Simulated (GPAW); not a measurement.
# MoSe2: optical spectrum from first principles, part 2 of 2

Aim: the dielectric function of MoSe2, and the optical constants that follow from it. The cell comes from an older database entry, whose edges can differ from later determinations, mostly by under a per cent.

GPAW 26.7.0; DFT, PBE, plane-wave PAW (GPAW data sets), scalar-relativistic, RPA, optical limit.

So far. Step 2 (Ground state): There is a gap, 0.87 eV on this mesh (points off the mesh can give less), so no carriers' term is needed.

The database entry behind the starting cell has ideal inner coordinates that were not refined, so it need not match the best structure at ambient conditions.

## (4) Dielectric function, RPA

Local fields let the induced charge screen the field inside the cell, which as a rule lowers ε, most along directions where the density is uneven.

This step: DFT, PBE, plane-wave PAW (GPAW data sets), scalar-relativistic, RPA, optical limit (GPAW 26.7.0).

Contents of df.py:

```python
from gpaw.response.df import DielectricFunction

df = DielectricFunction('full.gpw', frequencies={'type': 'nonlinear', 'domega0': 0.03, 'omega2': 8},
                        ecut=50,
                        eta=0.15,
                        nbands=80,
                        txt='df.txt')
for direction in ['x', 'z']:
    df.get_dielectric_function(xc='RPA', direction=direction, filename=f'df_{direction}.csv')
```

On the command line:

```console
OMP_NUM_THREADS=1 python df.py
```

Numbers of over 12 decimals in the logs are rounded to 6 here.

Output:

```text
Using integrator: PointIntegrator
NonLinearFrequencyDescriptor(from 0.000 to 89.005 eV, 530 points)
Nonperiodic BCs:  [False False False]
Using integrator: PointIntegrator
NonLinearFrequencyDescriptor(from 0.000 to 89.005 eV, 530 points)
Nonperiodic BCs:  [False False False]

Calculating chi0 body with:
    Ground state adapter containing:
    Number of spins: 1
    Number of kpoints: 432
    Number of irreducible kpoints: 50
    Number of completely occupied states: 26
    Number of partially occupied states: 26

    Linear response parametrization:
    q_c: [0.0, 0.0, 0.0]
    Number of frequency points: 530
    Planewave cutoff: 50.0
    Number of bands: 80
    Number of planewaves: 81
    Broadening (eta): 0.15

Integrating chi0 body.

Symmetries of q_c:
    Direct symmetries (Uq -> q): 12
    Indirect symmetries (TUq -> q): 0
In total 12 allowed symmetries.

50 groups of equivalent kpoints. 88.425926% reduction.

Integral kind: spectral function

Calculating chi0 optical extensions with:
    Ground state adapter containing:
    Number of spins: 1
    Number of kpoints: 432
    Number of irreducible kpoints: 50
    Number of completely occupied states: 26
    Number of partially occupied states: 26

    Linear response parametrization:
    Number of frequency points: 530
    Planewave cutoff: 50.0
    Number of bands: 80
    Number of planewaves: 81
    Broadening (eta): 0.15
Integrating chi0 head and wings.

Symmetries of q_c:
    Direct symmetries (Uq -> q): 12
    Indirect symmetries (TUq -> q): 0
In total 12 allowed symmetries.

50 groups of equivalent kpoints. 88.425926% reduction.

Integral kind: spectral function wings
```

Wall time 78 s (1 thread of Arm Neoverse V1, shared host); peak memory 0.42 GiB.

Read-outs, printed or worked out from the files:

* electronic dielectric constant ε∞, mean over x, y and z (by symmetry where fewer were run): 12.15
* main peak of Im epsilon, first axis: 2.791 eV

Some rows of df_x.csv (energy; Re and Im without local fields; Re and Im with them):

```text
0.000000, 15.731108, 0.000000, 14.915358, 0.000000
0.429336, 16.056590, 0.241695, 15.211066, 0.219002
0.878195, 17.291629, 0.677166, 16.324691, 0.605219
1.347938, 20.122393, 3.116877, 18.863093, 2.689381
1.840057, 21.298669, 8.690714, 20.436608, 7.353411
2.356191, 21.053453, 17.319986, 21.461969, 15.305760
2.898142, 7.282375, 20.976818, 8.556592, 20.978046
3.467895, 4.635216, 14.344160, 4.153007, 15.090366
4.067647, 2.958806, 13.671756, 1.617722, 13.403794
4.699832, -1.223339, 11.677629, -1.706804, 10.979582
5.367152, -2.225638, 9.625225, -2.312332, 8.762497
6.072622, -2.738682, 7.420457, -2.086913, 7.160828
6.819608, -2.542538, 4.481851, -2.601441, 4.452616
7.611886, -1.372596, 2.773432, -1.556343, 2.760798
8.453705, 1.055366, 2.652885, 0.580740, 2.505675
9.349861, 1.505127, 4.315710, 0.977336, 3.690034
10.305790, -0.402932, 4.418767, -0.403220, 3.781217
11.327680, -1.565852, 3.250719, -1.340796, 2.831952
12.422601, -1.051708, 2.300387, -0.897838, 1.919736
13.598673, -1.031471, 1.864743, -0.812284, 1.511456
```

The Im ε has structure finer than the step of the table below, so its rows give means over 0.5 eV, whole bins alone (the curve runs from 0 to 14.0 eV). Peaks (eV: height): E ∥ x 2.78: 21.8; E ∥ z 2.47: 6.41, 7.38: 5.49, 9.48: 7.23.

Values under the direct gap are tails of Lorentzian lines. Table of Im ε by photon energy; means over each step:

```tsv
photon energy (eV)	E ∥ x	E ∥ z
0.5	0.271	0.0558
1.0	0.908	0.140
1.5	3.62	0.359
2.0	8.49	1.92
2.5	17.8	5.44
3.0	19.6	4.30
3.5	15.5	3.53
4.0	14.2	3.27
4.5	12.5	2.59
5.0	9.98	2.73
5.5	8.03	2.72
6.0	7.09	3.10
6.5	5.45	3.22
7.0	3.92	4.14
7.5	3.10	5.16
8.0	2.29	3.98
8.5	2.58	4.65
9.0	3.11	6.50
9.5	3.94	6.89
10.0	4.20	5.82
10.5	3.94	5.53
11.0	3.79	5.21
11.5	2.85	4.51
12.0	2.44	3.53
12.5	2.07	2.83
13.0	2.12	2.15
13.5	1.59	1.76
```

Re ε against photon energy:

```tsv
photon energy (eV)	E ∥ x	E ∥ z
0.0	14.9	6.63
0.5	15.3	6.72
1.0	16.9	7.02
1.5	19.0	7.71
2.0	20.2	9.57
2.5	18.6	6.71
3.0	6.77	4.69
3.5	4.17	4.78
4.0	1.30	3.97
4.5	-0.978	4.19
5.0	-1.83	4.48
5.5	-2.51	4.56
6.0	-1.91	4.62
6.5	-3.07	4.86
7.0	-2.23	5.28
7.5	-1.78	3.58
8.0	-0.460	3.41
8.5	0.623	4.74
9.0	0.904	3.77
9.5	0.898	1.73
10.0	0.173	0.540
10.5	-0.222	0.299
11.0	-1.31	-0.511
11.5	-1.13	-1.29
12.0	-1.27	-1.30
12.5	-0.752	-1.38
13.0	-1.09	-1.16
13.5	-0.926	-0.401
```

Refractive index n and extinction k against photon energy:

```tsv
photon energy (eV)	n, E ∥ x	k, E ∥ x	n, E ∥ z	k, E ∥ z
0	3.86	0	2.57	0
1	4.11	0.0984	2.65	0.0258
2	4.58	0.862	3.10	0.249
3	3.70	2.63	2.36	0.948
4	2.73	2.49	2.13	0.748
5	2.06	2.47	2.20	0.608
6	1.65	2.15	2.26	0.699
7	1.03	1.81	2.44	0.835
8	0.952	1.17	2.07	0.937
9	1.43	1.07	2.38	1.38
10	1.50	1.44	1.79	1.63
11	1.19	1.65	1.52	1.68
12	0.863	1.42	1.10	1.58
13	0.811	1.32	0.802	1.34
```

The reflectivity at normal incidence has structure finer than the step of the table below, so its rows give means over 0.5 eV, whole bins alone (the curve runs from 0 to 14.0 eV). Peaks (eV: height): E ∥ x 2.82: 50.2, 6.44: 48.5, 11.18: 39.8, 13.25: 37.7; E ∥ z 2.39: 29.9, 7.38: 25.3, 9.62: 33.2, 12.34: 38.2.

The reflectivity at normal incidence by photon energy; means over each step:

```tsv
photon energy (eV)	E ∥ x (%)	E ∥ z (%)
0.5	35.2	19.7
1.0	37.1	20.5
1.5	40.1	22.3
2.0	43.2	26.5
2.5	48.2	27.6
3.0	49.0	22.1
3.5	45.8	19.7
4.0	46.2	18.0
4.5	47.5	16.2
5.0	46.3	17.2
5.5	45.6	17.4
6.0	44.3	18.5
6.5	47.4	19.2
7.0	43.6	22.2
7.5	40.2	24.3
8.0	27.7	20.1
8.5	18.4	22.9
9.0	19.2	28.5
9.5	23.6	32.0
10.0	28.4	31.3
10.5	29.8	31.5
11.0	36.5	33.9
11.5	36.2	37.1
12.0	37.0	36.9
12.5	32.3	37.4
13.0	35.2	35.6
13.5	35.2	25.4
```

The loss function −Im 1/ε at q → 0 has structure finer than the step of the table below, so its rows give means over 0.25 eV, whole bins alone (the curve runs from 0 to 14.0 eV). Peaks (eV: height): E ∥ x 8.269: 0.445, 12.504: 0.442; E ∥ z 13.599: 0.564.

Values under the direct gap are tails of Lorentzian lines. Loss function −Im 1/ε at q → 0 against energy loss; means over each step:

```tsv
energy loss (eV)	E ∥ x	E ∥ z
0.25	5.4e-4	5.9e-4
0.50	0.00112	0.00122
0.75	0.00182	0.00192
1.00	0.00289	0.00278
1.25	0.00553	0.00392
1.50	0.00950	0.00564
1.75	0.0129	0.00887
2.00	0.0168	0.0173
2.25	0.0195	0.0383
2.50	0.0266	0.0736
2.75	0.0342	0.0918
3.00	0.0455	0.106
3.25	0.0548	0.109
3.50	0.0615	0.101
3.75	0.0626	0.115
4.00	0.0714	0.122
4.25	0.0732	0.123
4.50	0.0781	0.106
4.75	0.0907	0.0999
5.00	0.0960	0.0993
5.25	0.105	0.103
5.50	0.115	0.0952
5.75	0.128	0.0941
6.00	0.131	0.101
6.25	0.128	0.100
6.50	0.143	0.0955
6.75	0.166	0.0926
7.00	0.198	0.0919
7.25	0.223	0.102
7.50	0.247	0.130
7.75	0.326	0.152
8.00	0.421	0.145
8.25	0.435	0.125
8.50	0.368	0.106
8.75	0.329	0.107
9.00	0.299	0.115
9.25	0.262	0.126
9.50	0.241	0.133
9.75	0.239	0.156
10.00	0.233	0.170
10.25	0.250	0.179
10.50	0.254	0.180
10.75	0.236	0.182
11.00	0.231	0.192
11.25	0.265	0.194
11.50	0.297	0.205
11.75	0.304	0.225
12.00	0.322	0.251
12.25	0.362	0.260
12.50	0.428	0.289
12.75	0.388	0.322
13.00	0.372	0.366
13.25	0.402	0.458
13.50	0.476	0.545
13.75	0.542	0.535
```

From ε follow the optical constants at some laser and lamp lines:

```tsv
wavelength (nm)	n x	k x	R (%) x	1/α x	n z	k z	R (%) z	1/α z
1064	4.22	0.156	38.1	543 nm	2.68	0.033	20.9	2.5 µm
800	4.40	0.430	40.0	148 nm	2.80	0.066	22.4	961 nm
532	4.89	1.483	47.0	29 nm	3.15	0.812	29.6	52 nm
450	4.37	2.481	50.0	14 nm	2.51	0.919	23.8	39 nm
405	3.59	2.603	48.4	12 nm	2.31	0.931	21.8	35 nm
365	3.15	2.444	45.7	12 nm	2.31	0.733	19.6	40 nm
308	2.73	2.458	45.3	10.0 nm	2.13	0.738	17.6	33 nm
```

Below the direct gap, k and the depth come from the tails of the Lorentzian lines, not from transitions.

Rows near the edge hang on the gap, which this functional as a rule makes too small, and phonon-assisted absorption is left out.

## (5) Results

| Item | Value |
| --- | --- |
| electronic dielectric constant ε∞, mean over x, y and z (by symmetry where fewer were run) (RPA) | 12.2 |
| main peak of Im epsilon, first axis | 2.79 eV |

In words: At this level (PBE, RPA) MoSe2 has a mean ε∞ = 12.2 and n = 4.01 at 1550 nm (E ∥ x), and Im ε peaks at 2.8 eV (E ∥ x). On the mesh the gap is 0.87 eV and the least direct gap 1.36 eV, so on this mesh the band edges lie at different points. Local fields change the static value along x from 15.73 to 14.91 (-5 %). Distinct maxima of Im ε, read by a parabola through the highest points, lie at 2.79 eV (22) and 10.06 eV (4.4) for E ∥ x. The static values by axis are 14.91 (x), 6.63 (z). Excitons and phonon-assisted transitions are missing; PBE gaps are as a rule too small, which pulls the onset down and ε∞ up. The sum runs over mesh points, so small or evenly spaced maxima can still be ripples of the mesh. In this version of GPAW the matrix elements of the optical limit are incomplete, which can lower ε − 1 by up to a tenth where first-row anions or d states rule, and shift it by more in d metals.

[Machine, clock and banner lines and Python warnings are left out of the logs.]

[Logs are printed without paths, hosts, clocks, repeated set-up lines and the standing remarks that a program may print on its own settings, such as how far it seeks lower states.]

[Hosts, paths, dates, database ids (printed as entryN), source tags and the programs' standing remarks are cut or masked in the printed files.]
